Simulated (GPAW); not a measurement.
**Optical spectrum of CdF2, level by level**

How far do the settings move the optical read-outs of CdF2?

Main program and level: GPAW 26.7.0; DFT, PBE, plane-wave PAW (GPAW data sets), scalar-relativistic, RPA, optical limit.

**1. The structure**

The structure is cubic, space group Fm-3m (No. 225). Conventional cell: a = 5.388 Å, b = 5.388 Å, c = 5.388 Å, α = 90.00°, β = 90.00°, γ = 90.00°. Nearest to Cd lie 8 F at 2.33 Å. Nearest to F lie 4 Cd at 2.33 Å. Farther neighbours and most contacts between anions are not listed.

**2. Ground state**

The self-consistent density comes first; it also tells whether there is a gap, which decides the occupations and the need for a Drude term.

This step: DFT, PBE, plane-wave PAW (GPAW data sets), scalar-relativistic, ground state (GPAW 26.7.0).

Contents of gs.py:

```python
from ase import Atoms
from ase.dft.bandgap import bandgap
from gpaw import GPAW, PW, FermiDirac

atoms = Atoms(['Cd', 'F', 'F'],
              cell=[[0.000000000000, 2.694000000000, 2.694000000000],
                    [2.694000000000, 0.000000000000, 2.694000000000],
                    [2.694000000000, 2.694000000000, 0.000000000000]],
              scaled_positions=[[0.000000000000, 0.000000000000, 0.000000000000],
                                [0.750000000000, 0.750000000000, 0.750000000000],
                                [0.250000000000, 0.250000000000, 0.250000000000]],
              pbc=[True, True, True])
atoms.calc = GPAW(mode=PW(500), xc='PBE', kpts={'size': (7, 7, 7), 'gamma': True},
                  occupations=FermiDirac(0.05), maxiter=150, txt='gs.txt')
print('energy (eV)', atoms.get_potential_energy())
print('Fermi level (eV)', atoms.calc.get_fermi_level())
print('valence electrons', atoms.calc.get_number_of_electrons())
print('gap (eV)', bandgap(atoms.calc, output=None)[0])
print('direct gap (eV)', bandgap(atoms.calc, direct=True, output=None)[0])
atoms.calc.write('gs.gpw')
```

On the command line:

```
$ OMP_NUM_THREADS=1 python gs.py
```

Numbers of over 12 decimals in the logs are rounded to 6 here.

Output:

```text
__  _  _
 | _ |_)|_||  |
 |__||  | ||/\| - 26.7.0

Versions:
  Python: 3.12.14
  ASE:    3.29.0
  Numpy:  2.5.5
  Scipy:  1.18.1
  Libxc:  7.0.0

Input parameters:
  mode=PW(ecut=500.0),
  kpts=MonkhorstPack(size=(7, 7, 7), gamma=True),
  maxiter=150,
  occupations=Occupations(name='fermi-dirac', width=0.05, fixmagmom=False),
  xc=XC(name='PBE')

Diagonalizing LCAO Hamiltonian
Converting LCAO to pw mode

[...]
|         15 |        14.527 |     0.000 |
|         16 |        14.527 |     0.000 |

Gap: 3.127 eV
Transition (v -> c):
  (s=0, k=9, n=12, [0.43, 0.29, -0.29]) -> (s=0, k=0, n=13, [0.00, 0.00, 0.00])
Direct/indirect transitions are different
Direct gap: 3.533 eV
Transition at: (s=0, k=0, n=12, [0.00, 0.00, 0.00])

--- standard output ---
energy (eV) -10.761612
Fermi level (eV) 2.886481
valence electrons 26.0
gap (eV) 3.126815
direct gap (eV) 3.532927
[key lines of the parts left out:]
Converged in 8 steps
Free energy:     -10.761612
dipole moment: (-17.348600, -17.348600, -17.348600)  # |e|*Ang
```

Elapsed: 5.2 s, on 1 thread of Arm Neoverse V2, shared host; peak memory 0.14 GiB.

This step gave:

- energy: -10.76 eV
- Fermi energy: 2.886 eV
- gap on the k-mesh: 3.127 eV
- direct gap on the mesh: 3.533 eV
- electrons: 26

There is a gap, 3.13 eV on this mesh (points off the mesh can give less), so no carriers' term is needed.

**3. Bands for the response**

At the fixed density, many empty bands are solved on the mesh of the response, since the spectrum sums over them.

This step: DFT, PBE, plane-wave PAW (GPAW data sets), scalar-relativistic, bands at fixed density (GPAW 26.7.0).

Contents of nscf.py:

```python
from ase.dft.bandgap import bandgap
from gpaw import GPAW, FermiDirac

calc = GPAW('gs.gpw').fixed_density(kpts={'size': (10, 10, 10), 'gamma': True}, nbands=40, convergence={'bands': 34},
                                    occupations=FermiDirac(0.001), txt='nscf.txt')
print('gap (eV)', bandgap(calc, output=None)[0])
print('direct gap (eV)', bandgap(calc, direct=True, output=None)[0])
print('top band over the Fermi level (eV)', min(calc.get_eigenvalues(kpt=k)[33] for k in range(len(calc.get_ibz_k_points()))) - calc.get_fermi_level())
calc.write('full.gpw', mode='all')
```

On the command line:

```
$ OMP_NUM_THREADS=1 python nscf.py
```

Output:

```text
Diagonalizing LCAO Hamiltonian
Converting LCAO to pw mode
convergence criteria:
- Maximum integral of absolute [eigenst]ate change: 4e-08 eV^2 / valence electron
maximum number of iterations: 150

SCF iterations
|iter     |      energy | eigst |  dens |
|iter:   1||             | +3.26 |       |
|iter:   2||             | +1.68 |       |
|iter:   3||             | +0.66 |       |
[...]
|iter:  13||             | -6.69 |       |
|iter:  14||             | -7.29 |       |
|iter:  15||             | -7.69c|       |
SCF steps: 15
  __  _  _
 | _ |_)|_||  |
 |__||  | ||/\| - 26.7.0

Versions:
  Python: 3.12.14
  ASE:    3.29.0
  Numpy:  2.5.5
  Scipy:  1.18.1
  Libxc:  7.0.0

Input parameters:
  mode=PW(ecut=500.0),
  convergence={'bands': 34},
  gpts=array([20, 20, 20]),
  kpts=MonkhorstPack(size=(10, 10, 10), gamma=True),
  maxiter=150,
  nbands=40,
  occupations=Occupations(name='fermi-dirac', width=0.001, fixmagmom=False),
  parallel={},
  xc=XC(name='PBE')

--- standard output ---
gap (eV) 3.078179
direct gap (eV) 3.532927
top band over the Fermi level (eV) 34.351329
```

Elapsed: 34 s, on 1 thread; peak memory 0.18 GiB.

Read-outs, printed or worked out from the files:

* gap on the k-mesh: 3.078 eV

**4. Dielectric function, RPA**

Transitions between filled and empty bands, summed over the zone, give the optical response, so mesh, band count and broadening shape it.

The induced potential is part of this response.

This step: DFT, PBE, plane-wave PAW (GPAW data sets), scalar-relativistic, RPA, optical limit (GPAW 26.7.0).

Contents of df.py:

```python
from gpaw.response.df import DielectricFunction

df = DielectricFunction('full.gpw', frequencies={'type': 'nonlinear', 'domega0': 0.03, 'omega2': 8},
                        ecut=60,
                        eta=0.2,
                        nbands=34,
                        txt='df.txt')
for direction in ['x']:
    df.get_dielectric_function(xc='RPA', direction=direction, filename=f'df_{direction}.csv')
```

On the command line:

```
$ OMP_NUM_THREADS=1 python df.py
```

Output:

```text
Using integrator: PointIntegrator
NonLinearFrequencyDescriptor(from 0.000 to 61.014 eV, 490 points)
Nonperiodic BCs:  [False False False]
Using integrator: PointIntegrator
NonLinearFrequencyDescriptor(from 0.000 to 61.014 eV, 490 points)
Nonperiodic BCs:  [False False False]

Calculating chi0 body with:
    Ground state adapter containing:
    Number of spins: 1
    Number of kpoints: 1000
    Number of irreducible kpoints: 47
    Number of completely occupied states: 13
    Number of partially occupied states: 13

    Linear response parametrization:
    q_c: [0.0, 0.0, 0.0]
[...]
Calculating chi0 optical extensions with:
    Ground state adapter containing:
    Number of spins: 1
    Number of kpoints: 1000
    Number of irreducible kpoints: 47
    Number of completely occupied states: 13
    Number of partially occupied states: 13

    Linear response parametrization:
    Number of frequency points: 490
    Planewave cutoff: 60.0
    Number of bands: 34
    Number of planewaves: 51
    Broadening (eta): 0.2
Integrating chi0 head and wings.

Symmetries of q_c:
    Direct symmetries (Uq -> q): 48
    Indirect symmetries (TUq -> q): 0
In total 48 allowed symmetries.

47 groups of equivalent kpoints. 95.3% reduction.

Integral kind: spectral function wings
```

Elapsed: 5.9 s, on 1 thread; peak memory 0.27 GiB.

Read-outs, printed or worked out from the files:

* electronic dielectric constant ε∞, mean over x, y and z (by symmetry where fewer were run): 2.629
* main peak of Im epsilon, first axis: 10.30 eV

The Im ε, E ∥ x has structure finer than the step of the table below, so its rows give means over 0.5 eV, whole bins alone (the curve runs from 0 to 21.9 eV). Peaks (eV: height): 5.66: 1.35, 6.33: 1.37, 10.31: 2.43, 12.42: 2.06, 13.69: 2.41, 20.95: 1.07.

Values under the direct gap are tails of Lorentzian lines. Im ε, E ∥ x against photon energy; means over each step:

| photon energy (eV) | Im ε, E ∥ x |
| --- | --- |
| 0.5 | 0.00448 |
| 1.0 | 0.00936 |
| 1.5 | 0.0152 |
| 2.0 | 0.0228 |
| 2.5 | 0.0342 |
| 3.0 | 0.0551 |
| 3.5 | 0.116 |
| 4.0 | 0.353 |
| 4.5 | 0.803 |
| 5.0 | 0.957 |
| 5.5 | 1.20 |
| 6.0 | 1.15 |
| 6.5 | 1.27 |
| 7.0 | 1.29 |
| 7.5 | 1.22 |
| 8.0 | 1.15 |
| 8.5 | 1.05 |
| 9.0 | 1.26 |
| 9.5 | 1.43 |
| 10.0 | 2.15 |
| 10.5 | 2.25 |
| 11.0 | 1.46 |
| 11.5 | 1.21 |
| 12.0 | 1.58 |
| 12.5 | 1.94 |
| 13.0 | 1.59 |
| 13.5 | 2.10 |
| 14.0 | 2.24 |
| 14.5 | 2.03 |
| 15.0 | 1.49 |
| 15.5 | 1.11 |
| 16.0 | 1.04 |
| 16.5 | 0.849 |
| 17.0 | 0.714 |
| 17.5 | 0.852 |
| 18.0 | 0.857 |
| 18.5 | 0.862 |
| 19.0 | 0.845 |
| 19.5 | 0.717 |
| 20.0 | 0.814 |
| 20.5 | 0.969 |
| 21.0 | 1.04 |
| 21.5 | 0.890 |

**5. ALDA kernel**

The adiabatic LDA kernel adds short-range exchange and correlation to the response; in crystals it binds no excitons.

This step: DFT, PBE, plane-wave PAW (GPAW data sets), scalar-relativistic, linear-response TDDFT with the ALDA kernel, optical limit (GPAW 26.7.0).

Changes to df.py since step 4:

```diff
@@ -8,2 +8,2 @@
 for direction in ['x']:
-    df.get_dielectric_function(xc='RPA', direction=direction, filename=f'df_{direction}.csv')
+    df.get_dielectric_function(xc='ALDA', direction=direction, filename=f'df_{direction}.csv')
```

On the command line:

```
$ OMP_NUM_THREADS=1 python df.py
```

Output:

```text
Using integrator: PointIntegrator
NonLinearFrequencyDescriptor(from 0.000 to 61.014 eV, 490 points)
Nonperiodic BCs:  [False False False]
Using integrator: PointIntegrator
NonLinearFrequencyDescriptor(from 0.000 to 61.014 eV, 490 points)
Nonperiodic BCs:  [False False False]

Calculating chi0 body with:
    Ground state adapter containing:
    Number of spins: 1
    Number of kpoints: 1000
    Number of irreducible kpoints: 47
    Number of completely occupied states: 13
    Number of partially occupied states: 13

    Linear response parametrization:
    q_c: [0.0, 0.0, 0.0]
[...]
Calculating chi0 optical extensions with:
    Ground state adapter containing:
    Number of spins: 1
    Number of kpoints: 1000
    Number of irreducible kpoints: 47
    Number of completely occupied states: 13
    Number of partially occupied states: 13

    Linear response parametrization:
    Number of frequency points: 490
    Planewave cutoff: 60.0
    Number of bands: 34
    Number of planewaves: 51
    Broadening (eta): 0.2
Integrating chi0 head and wings.

Symmetries of q_c:
    Direct symmetries (Uq -> q): 48
    Indirect symmetries (TUq -> q): 0
In total 48 allowed symmetries.

47 groups of equivalent kpoints. 95.3% reduction.

Integral kind: spectral function wings
```

The job ended after 7 s (1 thread; peak memory 0.56 GiB).

Numbers from this step:

* electronic dielectric constant ε∞, mean over x, y and z (by symmetry where fewer were run): 2.659
* main peak of Im epsilon, first axis: 13.71 eV

The Im ε has structure finer than the step of the table below, so its rows give means over 0.5 eV, whole bins alone (the curve runs from 0 to 21.9 eV). Peaks (eV: height): base run 5.66: 1.35, 6.33: 1.37, 10.31: 2.43, 12.42: 2.06, 13.69: 2.41, 20.95: 1.07; ALDA kernel 5.66: 1.36, 6.33: 1.37, 10.24: 2.46, 12.42: 2.11, 13.69: 2.51, 17.61: 1.09, 20.82: 1.12.

The runs together. Im ε against photon energy; means over each step:

| photon energy (eV) | base run | ALDA kernel |
| --- | --- | --- |
| 0.5 | 0.00448 | 0.00455 |
| 1.0 | 0.00936 | 0.00950 |
| 1.5 | 0.0152 | 0.0154 |
| 2.0 | 0.0228 | 0.0231 |
| 2.5 | 0.0342 | 0.0347 |
| 3.0 | 0.0551 | 0.0559 |
| 3.5 | 0.116 | 0.118 |
| 4.0 | 0.353 | 0.360 |
| 4.5 | 0.803 | 0.820 |
| 5.0 | 0.957 | 0.969 |
| 5.5 | 1.20 | 1.21 |
| 6.0 | 1.15 | 1.16 |
| 6.5 | 1.27 | 1.27 |
| 7.0 | 1.29 | 1.28 |
| 7.5 | 1.22 | 1.22 |
| 8.0 | 1.15 | 1.16 |
| 8.5 | 1.05 | 1.09 |
| 9.0 | 1.26 | 1.31 |
| 9.5 | 1.43 | 1.46 |
| 10.0 | 2.15 | 2.20 |
| 10.5 | 2.25 | 2.25 |
| 11.0 | 1.46 | 1.46 |
| 11.5 | 1.21 | 1.23 |
| 12.0 | 1.58 | 1.63 |
| 12.5 | 1.94 | 1.98 |
| 13.0 | 1.59 | 1.67 |
| 13.5 | 2.10 | 2.20 |
| 14.0 | 2.24 | 2.31 |
| 14.5 | 2.03 | 2.10 |
| 15.0 | 1.49 | 1.57 |
| 15.5 | 1.11 | 1.16 |
| 16.0 | 1.04 | 1.09 |
| 16.5 | 0.849 | 0.896 |
| 17.0 | 0.714 | 0.799 |
| 17.5 | 0.852 | 0.995 |
| 18.0 | 0.857 | 0.930 |
| 18.5 | 0.862 | 0.852 |
| 19.0 | 0.845 | 0.764 |
| 19.5 | 0.717 | 0.703 |
| 20.0 | 0.814 | 0.846 |
| 20.5 | 0.969 | 1.03 |
| 21.0 | 1.04 | 1.09 |
| 21.5 | 0.890 | 0.931 |

ε∞ goes from 2.63 to 2.66 and the main peak, at 10.3 eV before, now lies at 13.7 eV (another peak of like height takes the lead), at about the same cost with the bands' step included (this step alone took 7 s, against 5.9 s).

**6. Results**

* electronic dielectric constant ε∞, mean over x, y and z (by symmetry where fewer were run) (RPA): 2.63
* main peak of Im epsilon, first axis: 10.3 eV

ε∞ moves in “ALDA kernel” (+1 %). On the mesh the gap is 3.08 eV and the least direct gap 3.53 eV, so on this mesh the band edges lie at different points. In the base spectrum excitons and phonon-assisted transitions are missing; PBE gaps are as a rule too small, which pulls the onset down and ε∞ up. The sum runs over mesh points, so small or evenly spaced maxima can still be ripples of the mesh. In this version of GPAW the matrix elements of the optical limit are incomplete, which can lower ε − 1 by up to a tenth where first-row anions or d states rule, and shift it by more in d metals.

[Machine, clock and banner lines and Python warnings are left out of the logs.]

[Logs are printed without paths, hosts, clocks, repeated set-up lines and the standing remarks that a program may print on its own settings, such as how far it seeks lower states.]

[Hosts, paths, dates, database ids (printed as entryN), source tags and the programs' standing remarks are cut or masked in the printed files.]
